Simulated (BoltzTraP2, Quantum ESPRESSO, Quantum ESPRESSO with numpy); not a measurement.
# Strain and the band edges of AlP, part 2 of 2

Aim: how do the band edges of AlP move and split under small strains?

Quantum ESPRESSO 7.5; DFT PBEsol, scalar-relativistic, plane waves, PseudoDojo norm-conserving pseudopotentials.

So far. Step 6 (Ground state of the strained cell: uniform, -1 %): The run ends at a pressure of 3.77 GPa. Step 8 (Ground state of the strained cell: along z, +1 %): The run ends at a pressure of -0.01 GPa.

The database entry behind the starting cell differs from later determinations by our own check (0.1 to 0.3 % short, probably kX units), so it need not match the best structure at ambient conditions.

## 10. Ground state of the strained cell: along z, -1 %

The same strain reversed: the difference of the two runs gives the linear term.

The cell differs from the one that the last finished run ended in (a 3.874 → 3.835 Å, b 3.874 → 3.835 Å, α 60.2 → 59.8°, β 60.2 → 59.8°, γ 59.7 → 60.3°).

File scf.in:

```
&CONTROL
  calculation = 'scf'
  prefix      = 'x'
  outdir      = './tmp'
  pseudo_dir  = './pseudo'
  tprnfor     = .true.
  tstress     = .true.
/
&SYSTEM
  ibrav       = 0
  nat         = 2
  ntyp        = 2
  ecutwfc     = 44.0
  occupations = 'fixed'
  nbnd        = 6
/
&ELECTRONS
  conv_thr         = 1.0d-10
  mixing_beta      = 0.7
  electron_maxstep = 100
/
ATOMIC_SPECIES
 Al     26.9815  Al.upf
 P      30.9738  P.upf
CELL_PARAMETERS angstrom
     0.000000000    2.725500000    2.698245000
     2.725500000    0.000000000    2.698245000
     2.725500000    2.725500000    0.000000000
ATOMIC_POSITIONS crystal
 Al     0.000000000   0.000000000   0.000000000
 P      0.750000000   0.750000000   0.750000000
K_POINTS automatic
 8 8 8 0 0 0
```

The run is started by

```
$ OMP_NUM_THREADS=1 mpirun -n 8 pw.x -nk 8 -in scf.in > scf.out
```

The log of the run:

```text
[banner, memory and clock lines left out]
Program PWSCF v.7.5

     Message from routine setup:
     using ibrav=0 with symmetry is DISCOURAGED, use correct ibrav instead

     G-vector sticks info

     bravais-lattice index     =            0
     lattice parameter (alat)  =       7.2475  a.u.
     unit-cell volume          =     270.5206 (a.u.)^3
     number of atoms/cell      =            2
     number of atomic types    =            2
     number of electrons       =         8.00
[...]
atom    2 type  2   force =    -0.00000000    0.00000000   -0.00000000

     Total force =     0.000000     Total SCF correction =     0.000000

     Computing stress (Cartesian axis) and pressure

          total   stress  (Ry/bohr**3)                   (kbar)     P=       17.96
[...]
-0.00000000   0.00010858   0.00000000           -0.00       15.97        0.00
   0.00000000  -0.00000000   0.00014918            0.00       -0.00       21.95

     XML data file, charge density, pseudopotentials, collected wavefunctions
[key lines of the parts left out:]
!    total energy              =     -18.56636398 Ry
convergence has been achieved in   9 iterations
```

It took 1.7 s on 8 MPI ranks of Arm Neoverse V2, shared host; peak memory 0.28 GiB.

The run ends at a pressure of 1.80 GPa.

## 11. Strained cell: along z, -1 %

File bands.in:

```
&CONTROL
  verbosity = 'high'
  calculation = 'bands'
  prefix      = 'x'
  outdir      = './tmp'
  pseudo_dir  = './pseudo'
/
&SYSTEM
  nbnd = 12
  ibrav       = 0
  nat         = 2
  ntyp        = 2
  ecutwfc     = 44.0
  occupations = 'fixed'
/
&ELECTRONS
  diago_full_acc = .true.
  diago_thr_init = 1.0d-9
  conv_thr         = 1.0d-10
  mixing_beta      = 0.7
  electron_maxstep = 100
/
ATOMIC_SPECIES
 Al     26.9815  Al.upf
 P      30.9738  P.upf
CELL_PARAMETERS angstrom
     0.000000000    2.725500000    2.698245000
     2.725500000    0.000000000    2.698245000
     2.725500000    2.725500000    0.000000000
ATOMIC_POSITIONS crystal
 Al     0.000000000   0.000000000   0.000000000
 P      0.750000000   0.750000000   0.750000000
K_POINTS crystal
 4
   0.000000000  0.500000000  0.500000000 1
   0.500000000  0.000000000  0.500000000 1
   0.500000000  0.500000000  0.000000000 1
   0.000000000  0.000000000  0.000000000 1
```

The run is started by

```
$ OMP_NUM_THREADS=1 mpirun -n 8 pw.x -nk 8 -in bands.in > bands.out
```

The log of the run:

```text
[banner, memory and clock lines left out]
Program PWSCF v.7.5

     Atomic positions and unit cell read from directory:
     ./tmp/x.save/

     Message from routine setup:
     using ibrav=0 with symmetry is DISCOURAGED, use correct ibrav instead

     Message from routine divide_et_impera:
     suboptimal parallelization: some nodes have no k-points

     G-vector sticks info

     bravais-lattice index     =            0
     lattice parameter (alat)  =       7.2475  a.u.
     unit-cell volume          =     270.5206 (a.u.)^3
     number of atoms/cell      =            2
[...]
-4.0934  -0.2945   2.9880   2.9890   6.5458   7.5146  16.1203  16.3064
    17.1131  17.1647  17.2503  17.9710

          k = 0.0000 0.7036 0.0000 (  1338 PWs)   bands (ev):

    -4.0934  -0.2945   2.9880   2.9890   6.5458   7.5146  16.1203  16.3064
    17.1131  17.1647  17.2503  17.9710

          k = 0.0000 0.0000 0.7107 (  1330 PWs)   bands (ev):

    -4.0549  -0.2239   2.9169   2.9169   6.4927   7.4224  16.1948  16.1948
    17.2072  17.2072  17.2717  17.9365

          k = 0.0000 0.0000 0.0000 (  1363 PWs)   bands (ev):

    -6.4965   5.1065   5.1065   5.1536   8.4202   9.6337   9.6451   9.6451
    13.8231  14.0051  15.3235  17.2009

     XML data file, pseudopotentials, collected wavefunctions
```

It took 0.87 s on 8 MPI ranks; peak memory 0.28 GiB.

From the highest filled level of the list; bands 1 to 4 are filled. Levels at the listed points:

```tsv
k1	k2	k3	band 2 (eV)	band 3 (eV)	band 4 (eV)	band 5 (eV)	band 6 (eV)	band 7 (eV)
0	0.5	0.5	-5.448	-2.166	-2.165	1.392	2.361	10.97
0.5	0	0.5	-5.448	-2.166	-2.165	1.392	2.361	10.97
0.5	0.5	0	-5.378	-2.237	-2.237	1.339	2.269	11.04
0	0	0	-0.0471	-0.0471	0	3.267	4.48	4.492
```

## 12. Ground state of the strained cell: shear along [111], +1 %

A shear along [111] gives the trigonal potential and C44. The ions follow it, since the sublattices can shift against each other.

The cell differs from the one that the last finished run ended in (a 3.835 → 3.893 Å, b 3.835 → 3.893 Å, c 3.854 → 3.893 Å, α 59.8 → 58.7°, β 59.8 → 58.7°, γ 60.3 → 58.7°).

File relax.in:

```
&CONTROL
  calculation   = 'relax'
  prefix        = 'x'
  outdir        = './tmp'
  pseudo_dir    = './pseudo'
  tprnfor       = .true.
  tstress       = .true.
  forc_conv_thr = 2.0d-05
  etot_conv_thr = 1.0d-07
  nstep         = 40
/
&SYSTEM
  ibrav       = 0
  nat         = 2
  ntyp        = 2
  ecutwfc     = 44.0
  occupations = 'fixed'
  nbnd        = 6
/
&ELECTRONS
  conv_thr         = 1.0d-10
  mixing_beta      = 0.7
  electron_maxstep = 100
/
&IONS
/
ATOMIC_SPECIES
 Al     26.9815  Al.upf
 P      30.9738  P.upf
CELL_PARAMETERS angstrom
     0.054510000    2.752755000    2.752755000
     2.752755000    0.054510000    2.752755000
     2.752755000    2.752755000    0.054510000
ATOMIC_POSITIONS crystal
 Al     0.000000000   0.000000000   0.000000000
 P      0.750000000   0.750000000   0.750000000
K_POINTS automatic
 8 8 8 0 0 0
```

The run is started by

```
$ OMP_NUM_THREADS=1 mpirun -n 8 pw.x -nk 8 -in relax.in > relax.out
```

The log of the run:

```text
[banner, memory and clock lines left out]
Program PWSCF v.7.5

     Message from routine setup:
     using ibrav=0 with symmetry is DISCOURAGED, use correct ibrav instead

     G-vector sticks info

     bravais-lattice index     =            0
     lattice parameter (alat)  =       7.3574  a.u.
     unit-cell volume          =     273.1717 (a.u.)^3
     number of atoms/cell      =            2
     number of atomic types    =            2
     number of electrons       =         8.00
[...]
Gradient error          =      1.0E-07 Ry/Bohr

     bfgs converged in   5 scf cycles and   4 bfgs steps
     (criteria: energy <  1.0E-07 Ry, force <  2.0E-05 Ry/Bohr)

     End of BFGS Geometry Optimization

     Final energy             =     -18.5659669317 Ry

     File ./tmp/x.bfgs deleted, as requested
Begin final coordinates

ATOMIC_POSITIONS (crystal)
Al              -0.0015097084       -0.0015097084       -0.0015097084
P                0.7515097084        0.7515097084        0.7515097084
End final coordinates

     XML data file, charge density, pseudopotentials, collected wavefunctions
[key lines of the parts left out:]
!    total energy              =     -18.56596693 Ry
convergence has been achieved in   4 iterations
```

The job ended after 4.3 s (8 MPI ranks; peak memory 0.28 GiB; 34 s of CPU time).

## 13. Strained cell: shear along [111], +1 %

File bands.in:

```
&CONTROL
  verbosity = 'high'
  calculation   = 'bands'
  prefix        = 'x'
  outdir        = './tmp'
  pseudo_dir    = './pseudo'
/
&SYSTEM
  nbnd = 12
  ibrav       = 0
  nat         = 2
  ntyp        = 2
  ecutwfc     = 44.0
  occupations = 'fixed'
/
&ELECTRONS
  diago_full_acc = .true.
  diago_thr_init = 1.0d-9
  conv_thr         = 1.0d-10
  mixing_beta      = 0.7
  electron_maxstep = 100
/
ATOMIC_SPECIES
 Al     26.9815  Al.upf
 P      30.9738  P.upf
CELL_PARAMETERS angstrom
     0.054510000    2.752755000    2.752755000
     2.752755000    0.054510000    2.752755000
     2.752755000    2.752755000    0.054510000
ATOMIC_POSITIONS crystal
 Al    -0.001509708  -0.001509708  -0.001509708
 P      0.751509708   0.751509708   0.751509708
K_POINTS crystal
 4
   0.000000000  0.500000000  0.500000000 1
   0.500000000  0.000000000  0.500000000 1
   0.500000000  0.500000000  0.000000000 1
   0.000000000  0.000000000  0.000000000 1
```

The run is started by

```
$ OMP_NUM_THREADS=1 mpirun -n 8 pw.x -nk 8 -in bands.in > bands.out
```

The log of the run:

```text
[banner, memory and clock lines left out]
Program PWSCF v.7.5

     Atomic positions and unit cell read from directory:
     ./tmp/x.save/

     Message from routine setup:
     using ibrav=0 with symmetry is DISCOURAGED, use correct ibrav instead

     Message from routine divide_et_impera:
     suboptimal parallelization: some nodes have no k-points

     G-vector sticks info

     bravais-lattice index     =            0
     lattice parameter (alat)  =       7.3574  a.u.
     unit-cell volume          =     273.1717 (a.u.)^3
     number of atoms/cell      =            2
[...]
-4.1488  -0.3286   2.7727   3.0178   6.4308   7.4179  15.9688  15.9754
    16.9882  17.0011  17.1262  17.9036

          k =-0.0071 0.7144-0.0071 (  1342 PWs)   bands (ev):

    -4.1488  -0.3286   2.7727   3.0178   6.4308   7.4179  15.9688  15.9754
    16.9882  17.0011  17.1262  17.9036

          k =-0.0071-0.0071 0.7144 (  1342 PWs)   bands (ev):

    -4.1488  -0.3286   2.7727   3.0178   6.4308   7.4179  15.9688  15.9754
    16.9882  17.0011  17.1262  17.9036

          k = 0.0000 0.0000 0.0000 (  1363 PWs)   bands (ev):

    -6.5324   4.8520   5.1210   5.1210   8.1576   9.3793   9.6630   9.6630
    13.8167  13.8167  15.1682  17.1577

     XML data file, pseudopotentials, collected wavefunctions
```

Wall time 0.89 s (8 MPI ranks); peak memory 0.28 GiB; 6.4 s of CPU time.

From the highest filled level of the list; bands 1 to 4 are filled. Levels at the listed points:

```tsv
k1	k2	k3	band 2 (eV)	band 3 (eV)	band 4 (eV)	band 5 (eV)	band 6 (eV)	band 7 (eV)
0	0.5	0.5	-5.45	-2.348	-2.103	1.31	2.297	10.85
0.5	0	0.5	-5.45	-2.348	-2.103	1.31	2.297	10.85
0.5	0.5	0	-5.45	-2.348	-2.103	1.31	2.297	10.85
0	0	0	-0.269	0	0	3.037	4.258	4.542
```

## 14. Ground state of the strained cell: shear along [111], -1 %

The opposite sign, so that central differences cancel the even orders.

The cell differs from the one that the last finished run ended in (a 3.893 → 3.816 Å, b 3.893 → 3.816 Å, c 3.893 → 3.816 Å, α 58.7 → 61.3°, β 58.7 → 61.3°, γ 58.7 → 61.3°).

Edit relax.in of step 12 so:

```diff
@@ -30,5 +30,5 @@
 CELL_PARAMETERS angstrom
-     0.054510000    2.752755000    2.752755000
-     2.752755000    0.054510000    2.752755000
-     2.752755000    2.752755000    0.054510000
+    -0.054510000    2.698245000    2.698245000
+     2.698245000   -0.054510000    2.698245000
+     2.698245000    2.698245000   -0.054510000
 ATOMIC_POSITIONS crystal
```

The run is started by

```
$ OMP_NUM_THREADS=1 mpirun -n 8 pw.x -nk 8 -in relax.in > relax.out
```

The log of the run:

```text
[banner, memory and clock lines left out]
Program PWSCF v.7.5

     Message from routine setup:
     using ibrav=0 with symmetry is DISCOURAGED, use correct ibrav instead

     G-vector sticks info

     bravais-lattice index     =            0
     lattice parameter (alat)  =       7.2117  a.u.
     unit-cell volume          =     273.1706 (a.u.)^3
     number of atoms/cell      =            2
     number of atomic types    =            2
     number of electrons       =         8.00
[...]
Gradient error          =      5.1E-06 Ry/Bohr

     bfgs converged in   5 scf cycles and   4 bfgs steps
     (criteria: energy <  1.0E-07 Ry, force <  2.0E-05 Ry/Bohr)

     End of BFGS Geometry Optimization

     Final energy             =     -18.5659747329 Ry

     File ./tmp/x.bfgs deleted, as requested
Begin final coordinates

ATOMIC_POSITIONS (crystal)
Al               0.0016761560        0.0016761560        0.0016761560
P                0.7483238440        0.7483238440        0.7483238440
End final coordinates

     XML data file, charge density, pseudopotentials, collected wavefunctions
[key lines of the parts left out:]
!    total energy              =     -18.56597473 Ry
convergence has been achieved in   2 iterations
```

The job ended after 4 s (8 MPI ranks; peak memory 0.28 GiB; 32 s of CPU time).

The relaxation ends 2.6 meV an atom lower, with a largest force of 2.3e-4 eV/Å.

## 15. Strained cell: shear along [111], -1 %

Edit bands.in of step 13 so:

```diff
@@ -26,8 +26,8 @@
 CELL_PARAMETERS angstrom
-     0.054510000    2.752755000    2.752755000
-     2.752755000    0.054510000    2.752755000
-     2.752755000    2.752755000    0.054510000
+    -0.054510000    2.698245000    2.698245000
+     2.698245000   -0.054510000    2.698245000
+     2.698245000    2.698245000   -0.054510000
 ATOMIC_POSITIONS crystal
- Al    -0.001509708  -0.001509708  -0.001509708
- P      0.751509708   0.751509708   0.751509708
+ Al     0.001676156   0.001676156   0.001676156
+ P      0.748323844   0.748323844   0.748323844
 K_POINTS crystal
```

The run is started by

```
$ OMP_NUM_THREADS=1 mpirun -n 8 pw.x -nk 8 -in bands.in > bands.out
```

The log of the run:

```text
[banner, memory and clock lines left out]
Program PWSCF v.7.5

     Atomic positions and unit cell read from directory:
     ./tmp/x.save/

     Message from routine setup:
     using ibrav=0 with symmetry is DISCOURAGED, use correct ibrav instead

     Message from routine divide_et_impera:
     suboptimal parallelization: some nodes have no k-points

     G-vector sticks info

     bravais-lattice index     =            0
     lattice parameter (alat)  =       7.2117  a.u.
     unit-cell volume          =     273.1706 (a.u.)^3
     number of atoms/cell      =            2
[...]
-4.1486  -0.3284   2.7690   3.0218   6.4296   7.4191  15.9146  16.0376
    16.9727  17.0028  17.1284  17.9072

          k = 0.0071 0.7002 0.0071 (  1336 PWs)   bands (ev):

    -4.1486  -0.3284   2.7690   3.0218   6.4296   7.4191  15.9146  16.0376
    16.9727  17.0028  17.1284  17.9072

          k = 0.0071 0.0071 0.7002 (  1336 PWs)   bands (ev):

    -4.1486  -0.3284   2.7690   3.0218   6.4296   7.4191  15.9146  16.0376
    16.9727  17.0028  17.1284  17.9072

          k = 0.0000 0.0000 0.0000 (  1351 PWs)   bands (ev):

    -6.5323   4.9466   4.9466   5.2006   8.1829   9.4136   9.4136   9.8533
    13.8170  13.8170  15.1686  17.1566

     XML data file, pseudopotentials, collected wavefunctions
```

The job ended after 0.89 s (8 MPI ranks; peak memory 0.28 GiB; 6.2 s of CPU time).

From the highest filled level of the list; bands 1 to 4 are filled. Levels at the listed points:

```tsv
k1	k2	k3	band 2 (eV)	band 3 (eV)	band 4 (eV)	band 5 (eV)	band 6 (eV)	band 7 (eV)
0	0.5	0.5	-5.529	-2.432	-2.179	1.229	2.219	10.71
0.5	0	0.5	-5.529	-2.432	-2.179	1.229	2.219	10.71
0.5	0.5	0	-5.529	-2.432	-2.179	1.229	2.219	10.71
0	0	0	-0.254	-0.254	0	2.982	4.213	4.213
```

## 16. Deformation potentials

Levels of different cells share no zero. Differences between bands need none; single edges are taken against the potential at the nuclei.

This step: DFT PBEsol, scalar-relativistic, plane waves, PseudoDojo norm-conserving pseudopotentials (Quantum ESPRESSO with numpy post-processing).

This step gave:

| Property | Result |
| --- | --- |
| bulk modulus | 90.5 GPa |
| conduction volume potential | 3.519 eV, from the electrostatic potential at the nuclei |
| valence volume potential | 1.549 eV, from the electrostatic potential at the nuclei |
| C11 | 131.2 GPa |
| C12 | 69.8 GPa |
| C44 | 60.4 GPa |
| shear deformation potential b | -1.582 eV (Bir-Pikus, valence band at Γ) |
| shear deformation potential d | -5.033 eV (Bir-Pikus, valence band at Γ) |
| Ξu of the X valleys | 5.256 eV, Herring-Vogt Xi_u of that conduction valley |
| effective acoustic potentials | 5.16, 7.13 eV, electrons and holes, as the scattering model takes them: the volume part, with a shear part where a uniaxial potential or b and d were obtained; below cubic symmetry the r.m.s. over the strain directions that were run, each counted once |
| volume deformation potential of the gap | 1.969 eV, dE_gap/dlnV |
| pressure coefficient of the gap | -21.8 meV/GPa |

Central differences at +-0.01; hydro per unit volume strain; trig: xy = yz = xz; mean over a degenerate set; potential at the nuclei: smooth potential under a Gaussian of 0.2 Å, mean over atoms; neither reference gives absolute potentials. Deformation, by row:

```tsv
strain	band	point	kx (Å⁻¹)	ky (Å⁻¹)	kz (Å⁻¹)	dE/d(strain), from the electrostatic potential at the nuclei (eV)	the same from the deepest semicore band (eV)	lowest branch less the mean (eV)	highest branch less the mean (eV)
hydro	conduction	X	-1.153	0	0	3.519	-	-	-
hydro	valence	Γ	0	0	0	1.549	-	0	0
zz	conduction	X	-1.153	0	0	1.766	-	-	-
zz	conduction	X	0	0	-1.153	7.023	-	-	-
zz	valence	Γ	0	0	0	1.551	-	-3.164	1.582
trig	conduction	X	-1.153	0	0	0.057	-	-	-
trig	valence	Γ	0	0	0	0.001	-	-17.43	8.717
```

One per cent more volume, by uniform scaling, moves the gap of 1.43 eV by +20 meV.

## 17. Results

```yaml
bulk_modulus: 90.5 GPa
conduction_volume_potential: 3.519 eV, from the electrostatic potential at the nuclei
valence_volume_potential: 1.549 eV, from the electrostatic potential at the nuclei
c11: 131.2 GPa
c12: 69.8 GPa
c44: 60.4 GPa
shear_deformation_potential_b: -1.582 eV (Bir-Pikus, valence band at Γ)
shear_deformation_potential_d: -5.033 eV (Bir-Pikus, valence band at Γ)
u_of_the_x_valleys: 5.256 eV, Herring-Vogt Xi_u of that conduction valley
effective_acoustic_potentials: 5.16, 7.13 eV, electrons and holes, as the scattering model takes them: the volume part, with a shear part where a uniaxial potential or b and d were obtained; below cubic symmetry the r.m.s. over the strain directions that were run, each counted once
volume_deformation_potential_of_the_gap: 1.969 eV, dE_gap/dlnV
pressure_coefficient_of_the_gap: -21.8 meV/GPa
```

The gap changes by 1.97 eV per unit of uniform volume strain, and by -22 meV per GPa of hydrostatic pressure. Uniform shrinking of the cell narrows the gap. A stretch along a cube axis splits the equivalent conduction valleys, which repopulates them and changes the conductivity mass. Differences between bands need no reference. Shifts of a single edge depend on the reference, and the one used here is not absolute. Without spin–orbit coupling the valence top is threefold; the coupling would split off one band and change the heavy-hole masses.

[Launcher and loader lines and one remark on files are left out of these logs.]

[Logs are printed without paths, hosts, clocks, repeated set-up lines and the standing remarks that a program may print on its own settings, such as how far it seeks lower states.]

[Hosts, paths, dates, database ids (printed as entryN), source tags and the programs' standing remarks are cut or masked in the printed files.]
